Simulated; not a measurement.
## CdO (Monteponite, Fm-3m): phonon inputs changed

Aim: a phonon run on CdO (Monteponite, Fm-3m) at the usual settings, then tests of other inputs against it.

Program: an electronic-structure code. Level of theory: DFT PBE+D3(BJ), scalar-relativistic, plane waves, PAW. Results are calculated unless marked as measured.

Most raw output is cut from this account.

## Step 1: The structure

It takes space group Fm-3m (No. 225, cubic). The conventional cell has a = 4.726 Å, b = 4.726 Å, c = 4.726 Å, α = 90.00°, β = 90.00°, γ = 90.00°. Nearest to Cd lie 6 O at 2.36 Å. Nearest to O lie 6 Cd at 2.36 Å. Farther neighbours and most contacts between anions are not listed.

Structure file:

```cif
data_structure
_symmetry_space_group_name_H-M 'Fm-3m'
_symmetry_Int_Tables_number 225
_cell_length_a 4.7263
_cell_length_b 4.7263
_cell_length_c 4.7263
_cell_angle_alpha 90.000
_cell_angle_beta 90.000
_cell_angle_gamma 90.000
_cell_volume 105.58
loop_
_atom_site_label
_atom_site_type_symbol
_atom_site_symmetry_multiplicity
_atom_site_Wyckoff_symbol
_atom_site_fract_x
_atom_site_fract_y
_atom_site_fract_z
_atom_site_occupancy
Cd1 Cd 4 a 0.00000 0.00000 0.00000 1
O1 O 4 b 0.50000 0.00000 0.00000 1
```

## Step 2: Zone-centre response

The cell comes from relaxations at this level that are not shown. The zone centre comes first: it holds the modes that light can see, as far as symmetry allows. No field response is asked, since the mesh shows no gap.

The input, input.yaml:

```yaml
crystal:
  lattice:
    - [0.0, 2.3631629372, 2.3631629372]
    - [2.3631629372, 0.0, 2.3631629372]
    - [2.3631629372, 2.3631629372, 0.0]
  atoms:
    - { symbol: Cd, position: [0.0, 0.0, 0.0] }
    - { symbol: O, position: [0.5, 0.5, 0.5] }
kpoints:
  mp_grid: { grid: [16, 16, 16] }
hamiltonian:
  xc: pbe
  dispersion: d3bj
scf:
  occupations: { method: methfessel_paxton, width: 0.15 }
output:
  eigenvalues: true
phonons:
  method: dfpt
```

Command:

```bash
$ dft run input.yaml --threads 4 --pin off --max-ram 7168MiB --backend cpu --events-out ev --progress --plain --runs-dir out
```

Wall time 20 s (4 threads of Arm Neoverse N1, shared host); peak memory 0.67 GiB.

Numbers from this step:

| Quantity | Value |
| --- | --- |
| volume per atom | 13.20 Å³ |
| gap on the k-mesh | 0 eV |
| sum-rule residual before enforcement | 6.16e-6 eV/Å² |
| point group | m-3m |
| highest optical mode at the zone centre (no LO-TO term) | 248.5 cm⁻¹ |
| lowest optical zone-centre mode | 248.5 cm⁻¹ |

Patterns of degenerate modes are one choice out of their space. Modes at Γ, with each element's share of the kinetic energy:

| mode | frequency (cm⁻¹) | symmetry | Cd % | O % |
| --- | --- | --- | --- | --- |
| 1 | 0.0 | acoustic | 88 | 12 |
| 2 | 0.0 | acoustic | 88 | 12 |
| 3 | 0.0 | acoustic | 88 | 12 |
| 4 | 248.5 | T1u | 12 | 88 |
| 5 | 248.5 | T1u | 12 | 88 |
| 6 | 248.5 | T1u | 12 | 88 |

Displacements in mode 6 (248.5 cm⁻¹), the largest set to 1:
```
Cd1  0.00  0.00 -0.14
O2   0.00  0.01  1.00
```

Before it was imposed, the acoustic sum rule was missed by 6.2e-6 eV/Å². Small misses are needed for a sound result but don't prove that mesh and cutoff are converged. The lowest optical mode is real, 249 cm⁻¹.

## Step 3: Response at finite wavevector

Stability and thermal properties need the whole zone. Linear response on a 4×4×4 q mesh gives force constants as far as a supercell of that size would.

Changes to input.yaml since step 2:

```diff
@@ -19 +19,8 @@
   method: dfpt
+  qmesh: [4, 4, 4]
+  temperatures: { t_max: 1000, t_step: 50 }
+  qpath:
+    path:
+      - [[0.0, 0.0, 0.0], [0.5, 0.0, 0.5], [0.625, 0.25, 0.625]]
+      - [[0.375, 0.375, 0.75], [0.0, 0.0, 0.0], [0.5, 0.5, 0.5], [0.5, 0.25, 0.75], [0.5, 0.0, 0.5]]
+    npoints: 10
```

It took 15 min on 4 threads; peak memory 4.1 GiB; 46 min of CPU time.

This step gave:

| Item | Value |
| --- | --- |
| sum-rule residual before enforcement | 6.00e-6 eV/Å² |
| lowest frequency on the path | 0 cm⁻¹ |
| highest frequency on the path or at a solved wavevector | 453.8 cm⁻¹ |
| mean frequency | 216.1 cm⁻¹ |
| Debye temperature (second moment) | 453 K |
| logarithmic mean frequency | 185.5 cm⁻¹ |
| lowest mode on the q mesh (acoustic modes at Γ apart) | 68.99 cm⁻¹ |
| zero-point energy per atom | 40.19 meV |
| heat capacity at 300 K | 22.42 J/(mol atoms K) |
| vibrational entropy at 300 K | 29.20 J/(mol atoms K) |

Frequencies (cm⁻¹) solved at each irreducible wavevector; negative means imaginary. Frequencies by wavevector, by row:

| q in reciprocal lattice units | star | mode 1 | mode 2 | mode 3 | mode 4 | mode 5 | mode 6 |
| --- | --- | --- | --- | --- | --- | --- | --- |
| 0 0 0 | 1 | 0 | 0 | 0 | 248.5 | 248.5 | 248.5 |
| 0 0 0.25 | 8 | 69 | 69 | 139.1 | 231.5 | 231.5 | 439.6 |
| 0 0 -0.5 | 4 | 104 | 104 | 198.2 | 198.2 | 201.9 | 429.3 |
| 0 0.25 0.25 | 6 | 69.8 | 69.8 | 142.6 | 282.3 | 282.3 | 381.9 |
| 0 0.25 -0.5 | 24 | 95.4 | 117.8 | 164.5 | 267.1 | 300.4 | 398.6 |
| 0 0.25 -0.25 | 12 | 103.4 | 104.6 | 169.9 | 203.2 | 319.3 | 405.7 |
| 0 -0.5 -0.5 | 3 | 92.6 | 92.6 | 147.2 | 309.7 | 309.7 | 378.2 |
| 0.25 -0.5 -0.25 | 6 | 125.7 | 125.7 | 133.3 | 319.4 | 348.1 | 348.1 |

Symmetry leaves 8 wavevectors to solve. The lowest mode among them, the acoustic zeros apart, lies at q = (0, 0, 0.25) and is real, 69.0 cm⁻¹.

## Step 4: Test: a smaller cell

The change under test: a smaller cell. A smaller cell should stiffen most modes. Against the base run the input also has a 2×2×2 q mesh and a cap on SCF iterations.

Changes to input.yaml since step 3:

```diff
@@ -2,5 +2,5 @@
   lattice:
-    - [0.0, 2.3631629372, 2.3631629372]
-    - [2.3631629372, 0.0, 2.3631629372]
-    - [2.3631629372, 2.3631629372, 0.0]
+    - [0.0, 2.2450047904, 2.2450047904]
+    - [2.2450047904, 0.0, 2.2450047904]
+    - [2.2450047904, 2.2450047904, 0.0]
   atoms:
@@ -15,2 +15,3 @@
   occupations: { method: methfessel_paxton, width: 0.15 }
+  max_iter: 100
 output:
@@ -19,3 +20,3 @@
   method: dfpt
-  qmesh: [4, 4, 4]
+  qmesh: [2, 2, 2]
   temperatures: { t_max: 1000, t_step: 50 }
```

It took 1.7 min on 4 threads; peak memory 1.3 GiB.

The run finished. A setting was moved off its sound value on purpose, so it serves as a test and not as the result.

The fault put into the input: a cell 5 % too short on each side.

## Step 5: Test: cold smearing 0.2 eV

The change under test: cold smearing 0.2 eV. Smearing changes how the states near the Fermi level or the gap screen a displacement. Against the base run the input also has a 2×2×2 q mesh.

input.yaml, the sections that differ from step 4:

```yaml
crystal:
  lattice:
    - [0.0, 2.3631629372, 2.3631629372]
    - [2.3631629372, 0.0, 2.3631629372]
    - [2.3631629372, 2.3631629372, 0.0]
  atoms:
    - { symbol: Cd, position: [0.0, 0.0, 0.0] }
    - { symbol: O, position: [0.5, 0.5, 0.5] }
scf:
  occupations: { method: cold, width: 0.2 }
# kpoints, hamiltonian, output, phonons: as in step 4
```

Wall time 1.7 min (4 threads); peak memory 1.4 GiB.

Numbers from this step:

| Property | Result |
| --- | --- |
| sum-rule residual before enforcement | 9.25e-5 eV/Å² |
| highest frequency on the path or at a solved wavevector | 429.7 cm⁻¹ |
| mean frequency | 209.3 cm⁻¹ |
| Debye temperature (second moment) | 434 K |
| logarithmic mean frequency | 181.9 cm⁻¹ |
| highest optical mode at the zone centre (no LO-TO term) | 249.5 cm⁻¹ |
| lowest optical zone-centre mode | 249.5 cm⁻¹ |
| lowest mode on the q mesh (acoustic modes at Γ apart) | 92.66 cm⁻¹ |
| zero-point energy per atom | 38.92 meV |
| heat capacity at 300 K | 22.59 J/(mol atoms K) |
| vibrational entropy at 300 K | 29.59 J/(mol atoms K) |

Frequencies (cm⁻¹) solved at each irreducible wavevector; negative means imaginary. Frequencies by wavevector, by row:

| q in reciprocal lattice units | star | mode 1 | mode 2 | mode 3 | mode 4 | mode 5 | mode 6 |
| --- | --- | --- | --- | --- | --- | --- | --- |
| 0 0 0 | 1 | 0 | 0 | 0 | 249.5 | 249.5 | 249.5 |
| 0 0 -0.5 | 4 | 104.2 | 104.2 | 201.1 | 201.1 | 202.5 | 429.7 |
| 0 -0.5 -0.5 | 3 | 92.7 | 92.7 | 147.2 | 309.7 | 309.7 | 377.8 |

Patterns of degenerate modes are one choice out of their space. The modes at Γ (shares of kinetic energy by element, %):

| mode | frequency (cm⁻¹) | symmetry | Cd % | O % |
| --- | --- | --- | --- | --- |
| 1 | 0.0 | acoustic | 88 | 12 |
| 2 | 0.0 | acoustic | 88 | 12 |
| 3 | 0.0 | acoustic | 88 | 12 |
| 4 | 249.5 | T1u | 12 | 88 |
| 5 | 249.5 | T1u | 12 | 88 |
| 6 | 249.5 | T1u | 12 | 88 |

With cold smearing 0.2 eV the modes at Γ move by up to 1.0 cm⁻¹.

## Step 6: Test: Methfessel-Paxton smearing 0.05 eV

The change under test: Methfessel-Paxton smearing 0.05 eV. Smearing changes how the states near the Fermi level or the gap screen a displacement. Against the base run the input also has a 2×2×2 q mesh.

Changes to input.yaml since step 5:

```diff
@@ -14,3 +14,3 @@
 scf:
-  occupations: { method: cold, width: 0.2 }
+  occupations: { method: methfessel_paxton, width: 0.05 }
 output:
```

The job ended after 1.7 min (4 threads; peak memory 1.4 GiB).

This step gave:

| Property | Result |
| --- | --- |
| sum-rule residual before enforcement | 4.19e-6 eV/Å² |
| highest frequency on the path or at a solved wavevector | 429.4 cm⁻¹ |
| mean frequency | 208.5 cm⁻¹ |
| Debye temperature (second moment) | 433 K |
| logarithmic mean frequency | 181.1 cm⁻¹ |
| highest optical mode at the zone centre (no LO-TO term) | 248.2 cm⁻¹ |
| lowest optical zone-centre mode | 248.2 cm⁻¹ |
| lowest mode on the q mesh (acoustic modes at Γ apart) | 92.59 cm⁻¹ |
| zero-point energy per atom | 38.77 meV |
| heat capacity at 300 K | 22.61 J/(mol atoms K) |
| vibrational entropy at 300 K | 29.68 J/(mol atoms K) |

Frequencies (cm⁻¹) solved at each irreducible wavevector; negative means imaginary. Frequencies by wavevector, by row:

| q in reciprocal lattice units | star | mode 1 | mode 2 | mode 3 | mode 4 | mode 5 | mode 6 |
| --- | --- | --- | --- | --- | --- | --- | --- |
| 0 0 0 | 1 | 0 | 0 | 0 | 248.2 | 248.2 | 248.2 |
| 0 0 -0.5 | 4 | 104 | 104 | 196.9 | 196.9 | 201.9 | 429.4 |
| 0 -0.5 -0.5 | 3 | 92.6 | 92.6 | 147.2 | 309.7 | 309.7 | 378.2 |

Patterns of degenerate modes are one choice out of their space. The modes at Γ (shares of kinetic energy by element, %):

| mode | frequency (cm⁻¹) | symmetry | Cd % | O % |
| --- | --- | --- | --- | --- |
| 1 | 0.0 | acoustic | 88 | 12 |
| 2 | 0.0 | acoustic | 88 | 12 |
| 3 | 0.0 | acoustic | 88 | 12 |
| 4 | 248.2 | T1u | 12 | 88 |
| 5 | 248.2 | T1u | 12 | 88 |
| 6 | 248.2 | T1u | 12 | 88 |

With Methfessel-Paxton smearing 0.05 eV the modes at Γ move by up to 0.3 cm⁻¹.

## Step 7: Test: Fermi-Dirac smearing 0.025 eV

The change under test: Fermi-Dirac smearing 0.025 eV. Smearing changes how the states near the Fermi level or the gap screen a displacement. Against the base run the input also has a 2×2×2 q mesh.

Changes to input.yaml since step 6:

```diff
@@ -14,3 +14,3 @@
 scf:
-  occupations: { method: methfessel_paxton, width: 0.05 }
+  occupations: { method: fermi_dirac, width: 0.025 }
 output:
```

Run time: 1.7 min. Hardware: 4 threads; peak memory 1.4 GiB; 6.5 min of CPU time.

This step gave:

```
sum-rule residual before enforcement                    : 4.38e-5 eV/Å²
highest frequency on the path or at a solved wavevector : 429.2 cm⁻¹
logarithmic mean frequency                              : 181.2 cm⁻¹
highest optical mode at the zone centre (no LO-TO term) : 248.3 cm⁻¹
lowest optical zone-centre mode                         : 248.3 cm⁻¹
lowest mode on the q mesh (acoustic modes at Γ apart)   : 92.53 cm⁻¹
zero-point energy per atom                              : 38.78 meV
```

Frequencies (cm⁻¹) solved at each irreducible wavevector; negative means imaginary. Frequencies by wavevector, by row:

| q in reciprocal lattice units | star | mode 1 | mode 2 | mode 3 | mode 4 | mode 5 | mode 6 |
| --- | --- | --- | --- | --- | --- | --- | --- |
| 0 0 0 | 1 | 0 | 0 | 0 | 248.3 | 248.3 | 248.3 |
| 0 0 -0.5 | 4 | 104 | 104 | 197.6 | 197.6 | 201.8 | 429.2 |
| 0 -0.5 -0.5 | 3 | 92.5 | 92.5 | 147.1 | 309.6 | 309.6 | 378.1 |

Patterns of degenerate modes are one choice out of their space. The modes at Γ (shares of kinetic energy by element, %):

| mode | frequency (cm⁻¹) | symmetry | Cd % | O % |
| --- | --- | --- | --- | --- |
| 1 | 0.0 | acoustic | 88 | 12 |
| 2 | 0.0 | acoustic | 88 | 12 |
| 3 | 0.0 | acoustic | 88 | 12 |
| 4 | 248.3 | T1u | 12 | 88 |
| 5 | 248.3 | T1u | 12 | 88 |
| 6 | 248.3 | T1u | 12 | 88 |

With Fermi-Dirac smearing 0.025 eV the modes at Γ move by up to 0.2 cm⁻¹.

## Step 8: Summary of results

* highest optical mode at the zone centre (no LO-TO term), base: 249 cm⁻¹
* lowest optical zone-centre mode, base: 249 cm⁻¹
* highest optical mode at the zone centre (no LO-TO term), cold smearing 0.2 eV: 250 cm⁻¹
* lowest optical zone-centre mode, cold smearing 0.2 eV: 250 cm⁻¹
* highest optical mode at the zone centre (no LO-TO term), Methfessel-Paxton smearing 0.05 eV: 248 cm⁻¹
* lowest optical zone-centre mode, Methfessel-Paxton smearing 0.05 eV: 248 cm⁻¹
* highest optical mode at the zone centre (no LO-TO term), Fermi-Dirac smearing 0.025 eV: 248 cm⁻¹
* lowest optical zone-centre mode, Fermi-Dirac smearing 0.025 eV: 248 cm⁻¹

In words: Of the tests that ran, the largest move (125.4 cm⁻¹) comes with a smaller cell. With a smaller cell the modes at Γ move by up to 125.4 cm⁻¹, and the result is not to be trusted. With cold smearing 0.2 eV the modes at Γ move by up to 1.0 cm⁻¹. With Methfessel-Paxton smearing 0.05 eV the modes at Γ move by up to 0.3 cm⁻¹. With Fermi-Dirac smearing 0.025 eV the modes at Γ move by up to 0.2 cm⁻¹. With no gap, or one that is small against the smearing, the frequencies hang on the k mesh and the smearing, most of all near Kohn anomalies. A semilocal functional can close a gap that the real compound would have, so the metallic treatment may be an artefact of the level. In the phonons the program treats the change of the C6 weights of the dispersion term with coordination only in part. These are harmonic frequencies at zero temperature: anharmonic shifts, linewidths and thermal expansion are left out.

[Logs are printed without paths, hosts, clocks, repeated set-up lines and the standing remarks that a program may print on its own settings, such as how far it seeks lower states.]

[Hosts, paths, dates, database ids (printed as entryN), source tags and the programs' standing remarks are cut or masked in the printed files.]
